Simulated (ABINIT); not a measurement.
# AlAs (F-43m): G0W0 in ABINIT against the plane-wave cutoff

How does the gap of AlAs (F-43m) converge in the plane-wave cutoff?

Calculated with ABINIT 10.8.3; LDA and many-body steps on it, plane waves.

## (1) The structure

The structure is cubic, space group F-43m (No. 216). Conventional cell: a = 5.661 Å, b = 5.661 Å, c = 5.661 Å, α = 90.00°, β = 90.00°, γ = 90.00°. Al has 4 As at 2.45 Å nearest. As has 4 Al at 2.45 Å nearest. Farther neighbours are not listed.

The cell and positions come from the Crystallography Open Database and are kept as given unless a step says otherwise.

## (2) Empty states on the mesh, 4×4×4 mesh, 90 bands

This step: ABINIT 10.8.3; DFT, LDA, plane waves, norm-conserving pseudopotentials.

The sums over transitions need many empty states on a uniform mesh; this step solves for them.

run.abi

```
acell 3*1.0 Angstrom
rprim 
  0.000000000000 2.830400000000 2.830400000000
  2.830400000000 0.000000000000 2.830400000000
  2.830400000000 2.830400000000 -0.000000000000
ntypat 2
znucl 13 33
natom 2
typat 1 2
xred 
  0.000000000000 0.000000000000 0.000000000000
  0.250000000000 0.250000000000 0.250000000000
pp_dirpath "pseudos"
pseudos "Al.upf, As.upf"
ecut 34
ngkpt 4 4 4
nshiftk 1
shiftk 0 0 0
kptopt 1
chksymbreak 0
irdden 1
istwfk *1
nband 90
prtvol 0
optdriver 6
gwr_task "HDIAGO"
paral_kgb 0
occopt 1
indata_prefix "in"
outdata_prefix "out"
tmpdata_prefix "tmp"
```

Command:

```console
$ OMP_NUM_THREADS=1 mpirun -n 4 abinit run.abi > log
```

Numbers of over 12 decimals in the logs are rounded to 6 here.

The log of the run:

```text
.Version 10.8.3 of ABINIT. v10.8.2 released Aug 2026.

 Symmetries : space group F-4 3 m (#216); Bravais cF (face-center cubic)
[... echo of the input left out ...]
== DATASET  1 ==================================================================
-   mpi_nproc: 4, omp_nthreads: 1 (-1 if OMP is not activated)

--- !DatasetInfo
iteration_state: {dtset: 1, }
dimensions: {natom: 2, nkpt: 8, mband: 90, nsppol: 1, nspinor: 1, nspden: 1, mpw: 2914, }
cutoff_energies: {ecut:  34.0, pawecutdg:  -1.0, }
[...]
Indirect band gap semiconductor
 Fundamental gap:     1.351 (eV)
   VBM:     3.709 (eV) at k: [ 0.0000E+00,  0.0000E+00,  0.0000E+00]
   CBM:     5.060 (eV) at k: [ 5.0000E-01,  5.0000E-01,  0.0000E+00]
 Direct gap:         1.835 (eV) at k: [ 0.0000E+00,  0.0000E+00,  0.0000E+00]

== END DATASET(S) ==============================================================
================================================================================

 -outvars: echo values of variables after computation  --------
           etotal      0.0000000000E+00
            nband          90
             nkpt           8
          spgroup         216
 [... the other variables as echoed above ...]

 Calculation completed.
```

The job ended after 40 s (4 MPI ranks of Arm Neoverse V1, shared host; peak memory 2 GiB; 2.7 min of CPU time).

This step gave:

```
gap                                                           : 1.351 eV
k of the valence top                                          : 0, 0, 0
k of the conduction bottom                                    : 0.5, 0.5, 0
least direct gap                                              : 1.835 eV
k points computed                                             : 8
lowest point of the top converged band, above the valence top : 70.1548 eV
```

On this mesh the gap is 1.351 eV.

The density comes from a self-consistent run that is not shown.

## (3) Empty states on the mesh, 4×4×4 mesh, 31 bands

Changes to run.abi since step 2:

```diff
@@ -14,3 +14,3 @@
 pseudos "Al.upf, As.upf"
-ecut 34
+ecut 20
 ngkpt 4 4 4
@@ -20,10 +20,10 @@
 chksymbreak 0
+iscf -2
 irdden 1
 istwfk *1
-nband 90
+nband 31
+nbdbuf 4
+tolwfr 1e-09
+nstep 60
 prtvol 0
-optdriver 6
-gwr_task "HDIAGO"
-paral_kgb 0
-occopt 1
 indata_prefix "in"
```

The log of the run:

```text
.Version 10.8.3 of ABINIT. v10.8.2 released Aug 2026.

 Symmetries : space group F-4 3 m (#216); Bravais cF (face-center cubic)
[... echo of the input left out ...]
== DATASET  1 ==================================================================
-   mpi_nproc: 4, omp_nthreads: 1 (-1 if OMP is not activated)

--- !DatasetInfo
iteration_state: {dtset: 1, }
dimensions: {natom: 2, nkpt: 8, mband: 31, nsppol: 1, nspinor: 1, nspden: 1, mpw: 1323, }
cutoff_energies: {ecut:  20.0, pawecutdg:  -1.0, }
[...]
0.13388    0.18985    0.30487    0.30487    0.30487    0.45804    0.49264    0.49264
   0.56091    0.56091    0.56091    0.67738    1.00703    1.00703    1.00703    1.10937
   1.10937    1.10937    1.11836    1.11836    1.15857    1.15857    1.15857
 prteigrs : prtvol=0 or 1, do not print more k-points.

== END DATASET(S) ==============================================================
================================================================================

 -outvars: echo values of variables after computation  --------
            nband          31
             nkpt           8
          spgroup         216
 [... the other variables as echoed above ...]

 Calculation completed.
```

It took 3 s on 4 MPI ranks; peak memory 0.21 GiB.

Numbers from this step:

```
gap                                                           : 1.523 eV
k of the valence top                                          : 0, 0, 0
k of the conduction bottom                                    : 0, 0, 0
least direct gap                                              : 1.523 eV
k points computed                                             : 8
lowest point of the top converged band, above the valence top : 21.71 eV
```

On this mesh the gap is 1.523 eV.

## (4) Empty states on the mesh, 4×4×4 mesh, 31 bands

Changes to run.abi since step 3:

```diff
@@ -14,3 +14,3 @@
 pseudos "Al.upf, As.upf"
-ecut 20
+ecut 27
 ngkpt 4 4 4
```

The log of the run:

```text
.Version 10.8.3 of ABINIT. v10.8.2 released Aug 2026.

 Symmetries : space group F-4 3 m (#216); Bravais cF (face-center cubic)
[... echo of the input left out ...]
== DATASET  1 ==================================================================
-   mpi_nproc: 4, omp_nthreads: 1 (-1 if OMP is not activated)

--- !DatasetInfo
iteration_state: {dtset: 1, }
dimensions: {natom: 2, nkpt: 8, mband: 31, nsppol: 1, nspinor: 1, nspden: 1, mpw: 2085, }
cutoff_energies: {ecut:  27.0, pawecutdg:  -1.0, }
[...]
0.13624    0.20226    0.29488    0.29488    0.29488    0.45436    0.47421    0.47421
   0.55484    0.55484    0.55484    0.67520    1.00462    1.00462    1.00462    1.08651
   1.08651    1.08956    1.08956    1.08956    1.15273    1.15273    1.15273
 prteigrs : prtvol=0 or 1, do not print more k-points.

== END DATASET(S) ==============================================================
================================================================================

 -outvars: echo values of variables after computation  --------
            nband          31
             nkpt           8
          spgroup         216
 [... the other variables as echoed above ...]

 Calculation completed.
```

The job ended after 4.5 s (4 MPI ranks; peak memory 0.23 GiB).

Numbers from this step:

```
gap                                                           : 1.383 eV
k of the valence top                                          : 0, 0, 0
k of the conduction bottom                                    : 0.5, 0.5, 0
least direct gap                                              : 1.796 eV
k points computed                                             : 8
lowest point of the top converged band, above the valence top : 21.53 eV
```

On this mesh the gap is 1.383 eV.

## (5) Empty states on the mesh, 4×4×4 mesh, 31 bands

Changes to run.abi since step 4:

```diff
@@ -14,3 +14,3 @@
 pseudos "Al.upf, As.upf"
-ecut 27
+ecut 42
 ngkpt 4 4 4
```

The log of the run:

```text
.Version 10.8.3 of ABINIT. v10.8.2 released Aug 2026.

 Symmetries : space group F-4 3 m (#216); Bravais cF (face-center cubic)
[... echo of the input left out ...]
== DATASET  1 ==================================================================
-   mpi_nproc: 4, omp_nthreads: 1 (-1 if OMP is not activated)

--- !DatasetInfo
iteration_state: {dtset: 1, }
dimensions: {natom: 2, nkpt: 8, mband: 31, nsppol: 1, nspinor: 1, nspden: 1, mpw: 3996, }
cutoff_energies: {ecut:  42.0, pawecutdg:  -1.0, }
[...]
0.13627    0.20374    0.29280    0.29280    0.29280    0.45366    0.47006    0.47006
   0.55354    0.55354    0.55354    0.67470    1.00238    1.00238    1.00238    1.07757
   1.07757    1.08414    1.08414    1.08414    1.15172    1.15172    1.15172
 prteigrs : prtvol=0 or 1, do not print more k-points.

== END DATASET(S) ==============================================================
================================================================================

 -outvars: echo values of variables after computation  --------
            nband          31
             nkpt           8
          spgroup         216
 [... the other variables as echoed above ...]

 Calculation completed.
```

Run time: 7.3 s. Hardware: 4 MPI ranks; peak memory 0.27 GiB; 29 s of CPU time.

Numbers from this step:

* gap: 1.349 eV
* k of the valence top: 0, 0, 0
* k of the conduction bottom: 0.5, 0.5, 0
* least direct gap: 1.836 eV
* k points computed: 8
* lowest point of the top converged band, above the valence top: 21.49 eV

On this mesh the gap is 1.349 eV.

## (6) Screening, 4×4×4 mesh, 27 bands, screening to 106.1 eV

The RPA dielectric matrix is built and inverted for each q.

This step: RPA screening on LDA, plane waves, norm-conserving pseudopotentials.

Changes to run.abi since step 5:

```diff
@@ -14,3 +14,3 @@
 pseudos "Al.upf, As.upf"
-ecut 42
+ecut 20
 ngkpt 4 4 4
@@ -20,10 +20,11 @@
 chksymbreak 0
-iscf -2
-irdden 1
 istwfk *1
-nband 31
-nbdbuf 4
-tolwfr 1e-09
-nstep 60
-prtvol 0
+occopt 1
+irdwfk 1
+optdriver 3
+nband 27
+ecuteps 3.9
+inclvkb 2
+awtr 1
+symchi 1
 indata_prefix "in"
```

The log of the run:

```text
.Version 10.8.3 of ABINIT. v10.8.2 released Aug 2026.

 Symmetries : space group F-4 3 m (#216); Bravais cF (face-center cubic)
[... echo of the input left out ...]
== DATASET  1 ==================================================================
-   mpi_nproc: 4, omp_nthreads: 1 (-1 if OMP is not activated)

--- !DatasetInfo
iteration_state: {dtset: 1, }
dimensions: {natom: 2, nkpt: 8, mband: 27, nsppol: 1, nspinor: 1, nspden: 1, mpw: 1323, }
cutoff_energies: {ecut:  20.0, pawecutdg:  -1.0, }
electrons: {nelect:   1.80000000E+01, charge:   0.00000000E+00, occopt:   1.00000000E+00, tsmear:   1.00000000E-02, }

 SCREENING: Calculation of the susceptibility and dielectric matrices

 Based on a program developped by R.W. Godby, V. Olevano, G. Onida, and L. Reining.
 Incorporated in ABINIT by V. Olevano, G.-M. Rignanese, and M. Torrent.
.Using double precision arithmetic ; gwpc =  8

[... cell and pseudopotentials left out ...]
--------------------------------------------------------------------------------

 ==== K-mesh for the wavefunctions ====
 Number of points in the irreducible wedge :     8
[... list of points left out ...]
 Together with 24 symmetry operations and time-reversal symmetry
 yields    64 points in the full Brillouin Zone.

 ==== Q-mesh for the screening function ====
 Number of points in the irreducible wedge :     8
[... list of points left out ...]
 Together with 24 symmetry operations and time-reversal symmetry
 yields    64 points in the full Brillouin Zone.

 setmesh: FFT mesh size selected  =    24x   24x   24
          total number of points  =        13824

 vcoul_init : cutoff-mode = AUXILIARY_FUNCTION
 q-points for optical limit:   1
     1)      0.000010    0.000020    0.000030

- screening: taking advantage of time-reversal symmetry
- Maximum band index for partially occupied states nbvw = 9
- Remaining bands to be divided among processors   nbcw = 18
- Number of bands treated by each node ~4

 Number of electrons calculated from density =   18.0000; Expected =   18.0000
 average of density, n =  0.058817
 r_s =    1.5952
 omega_plasma =   23.3941 [eV]

 calculating chi0 at frequencies [eV] :
  1    0.000000E+00    0.000000E+00
  2    0.000000E+00    2.339413E+01

--------------------------------------------------------------------------------
  q-point number  1        q = ( 0.000000, 0.000000, 0.000000) [r.l.u.]
--------------------------------------------------------------------------------
[... chi0 elements left out ...]
 For q-point:  0.000010 0.000020 0.000030
  dielectric constant =  16.5035
  dielectric constant without local fields =  18.3949

  Average fulfillment of the sum rule on Im[epsilon] for q-point    1 :     27.47  [%]
[... wings left out ...]
  q-point number  2        q = ( 0.250000, 0.000000, 0.000000) [r.l.u.]
--------------------------------------------------------------------------------
[... chi0 elements left out ...]
  Average fulfillment of the sum rule on Im[epsilon] for q-point    2 :     44.76  [%]

 [... 6 further q-points ...]
```

The job ended after 4.4 s (4 MPI ranks; peak memory 0.35 GiB).

Numbers from this step:

| Quantity | Value |
| --- | --- |
| ε∞ with local fields, on this mesh, along the program's q direction | 16.50 |
| the same without local fields | 18.39 |
| plasma frequency | 23.39 eV |
| plane waves in the screening matrix | 113 |

Local fields lower ε∞ by 10 %. On a Γ-centred mesh this coarse the value itself is usually too large, while a short band sum pulls it down.

## (7) 20 Ha

This step: G0W0 on LDA, plane waves, norm-conserving pseudopotentials.

Changes to run.abi since step 6:

```diff
@@ -23,8 +23,15 @@
 irdwfk 1
-optdriver 3
+optdriver 4
 nband 27
+gwcalctyp 0
+ecutsigx 20
+symsigma 1
+nkptgw 1
+kptgw 
+  0.0000000000 0.0000000000 0.0000000000
+bdgw 
+  7 13
 ecuteps 3.9
-inclvkb 2
-awtr 1
-symchi 1
+irdscr 1
+ppmodel 1
 indata_prefix "in"
```

The log of the run:

```text
.Version 10.8.3 of ABINIT. v10.8.2 released Aug 2026.

 Symmetries : space group F-4 3 m (#216); Bravais cF (face-center cubic)
[... echo of the input left out ...]
== DATASET  1 ==================================================================
-   mpi_nproc: 4, omp_nthreads: 1 (-1 if OMP is not activated)

--- !DatasetInfo
iteration_state: {dtset: 1, }
dimensions: {natom: 2, nkpt: 8, mband: 27, nsppol: 1, nspinor: 1, nspden: 1, mpw: 1323, }
cutoff_energies: {ecut:  20.0, pawecutdg:  -1.0, }
electrons: {nelect:   1.80000000E+01, charge:   0.00000000E+00, occopt:   1.00000000E+00, tsmear:   1.00000000E-02, }

 SIGMA: Calculation of the GW corrections

 Based on a program developped by R.W. Godby, V. Olevano, G. Onida, and L. Reining.
 Incorporated in ABINIT by V. Olevano, G.-M. Rignanese, and M. Torrent.
.Using double precision arithmetic ; gwpc =  8

[... cell and pseudopotentials left out ...]
--------------------------------------------------------------------------------

 ==== K-mesh for the wavefunctions ====
 Number of points in the irreducible wedge :     8
[... list of points left out ...]
 Together with 24 symmetry operations and time-reversal symmetry
 yields    64 points in the full Brillouin Zone.

 ==== Q-mesh for screening function ====
 Number of points in the irreducible wedge :     8
[... list of points left out ...]
 Together with 24 symmetry operations and time-reversal symmetry
 yields    64 points in the full Brillouin Zone.

 vcoul_init : cutoff-mode = AUXILIARY_FUNCTION
 q-points for optical limit:   1
     1)      0.000010    0.000020    0.000030
 setmesh: FFT mesh size selected  =    32x   32x   32
          total number of points  =        32768

 Number of electrons calculated from density =   18.0000; Expected =   18.0000
 average of density, n =  0.058817
 r_s =    1.5952
 omega_plasma =   23.3941 [eV]

 === KS Band Gaps ===
  >>>> For spin  1
   Minimum direct gap =   1.5231 [eV], located at k-point      :   0.0000  0.0000  0.0000
   Fundamental gap    =   1.5231 [eV], Top of valence bands at :   0.0000  0.0000  0.0000
                                       Bottom of conduction at :   0.0000  0.0000  0.0000
 SIGMA fundamental parameters:
 PLASMON POLE MODEL  1
 number of plane-waves for SigmaX                 1291
 number of plane-waves for SigmaC and W            113
 number of plane-waves for wavefunctions          1291
 number of bands                                    27
 number of independent spin polarizations            1
 number of spinorial components                      1
 number of k-points in IBZ                           8
 number of q-points in IBZ                           8
 number of symmetry operations                      24
 number of k-points in BZ                           64
 number of q-points in BZ                           64
 number of frequencies for dSigma/dE                 9
 frequency step for dSigma/dE [eV]                0.25
 number of omega for Sigma on real axis              0
 max omega for Sigma on real axis  [eV]           0.00
 zcut for avoiding poles [eV]                     0.10

 EPSILON^-1 parameters (SCR file):
 dimension of the eps^-1 matrix on file            113
 dimension of the eps^-1 matrix used               113
 number of plane-waves for wavefunctions          1291
 number of bands                                    27
 number of q-points in IBZ                           8
 number of frequencies                               2
 number of real frequencies                          1
 number of imag frequencies                          1

 matrix elements of self-energy operator (all in [eV])

 Perturbative Calculation

--- !SelfEnergy_ee
iteration_state: {dtset: 1, }
kpoint     : [   0.000,    0.000,    0.000, ]
spin       : 1
KS_gap     :    1.523
QP_gap     :    2.549
Delta_QP_KS:    1.026
data: !SigmaeeData |
     Band     E0 <VxcDFT>   SigX SigC(E0)      Z dSigC/dE  Sig(E)    E-E0       E
        7   3.643 -13.142 -15.944   2.371   0.790  -0.266 -13.482  -0.340   3.303
        8   3.643 -13.142 -15.944   2.371   0.790  -0.266 -13.482  -0.340   3.303
        9   3.643 -13.142 -15.944   2.371   0.790  -0.266 -13.482  -0.340   3.303
       10   5.166 -12.012  -8.071  -3.079   0.796  -0.256 -11.326   0.686   5.852
       11   8.296  -9.312  -4.586  -3.784   0.787  -0.270  -8.570   0.741   9.037
       12   8.296  -9.312  -4.586  -3.784   0.787  -0.270  -8.570   0.741   9.037
       13   8.296  -9.312  -4.586  -3.784   0.787  -0.270  -8.570   0.741   9.037

== END DATASET(S) ==============================================================
================================================================================

 -outvars: echo values of variables after computation  --------
           etotal      0.0000000000E+00
            nband          27
             nkpt           8
          spgroup         216
 [... the other variables as echoed above ...]

 Calculation completed.
```

Elapsed: 2.5 s, on 4 MPI ranks; peak memory 0.1 GiB.

This step gave:

* G0W0 gap on the points computed: 2.549 eV
* starting gap on the mesh: 1.523 eV
* k of the valence top: 0, 0, 0
* k of the conduction bottom: 0, 0, 0
* Z at the valence top: 0.79
* Z at the conduction bottom: 0.796
* least direct G0W0 gap on the computed points: 2.549 eV

[end of part 1 of 2]

[Paths, hosts, dates, memory and timing lines, banners, echoed tables and standing remarks are left out of the program output.]

[Logs are printed without paths, hosts, clocks, repeated set-up lines and the standing remarks that a program may print on its own settings, such as how far it seeks lower states.]

[Runs of the session that timed out or met a known fault of the program may be left out.]

[Hosts, paths, dates, database ids (printed as entryN), source tags and the programs' standing remarks are cut or masked in the printed files.]

[G0W0 gaps are taken among the corrected bands and points alone; a level outside them can change the order at an edge.]

[Where the unnamed code stands beside ABINIT at settings called matched, ABINIT's density can come from a denser mesh and the files from another edition; pairs whose starting gaps differed by over 0.03 eV were left out, so agreement reads better than it is.]
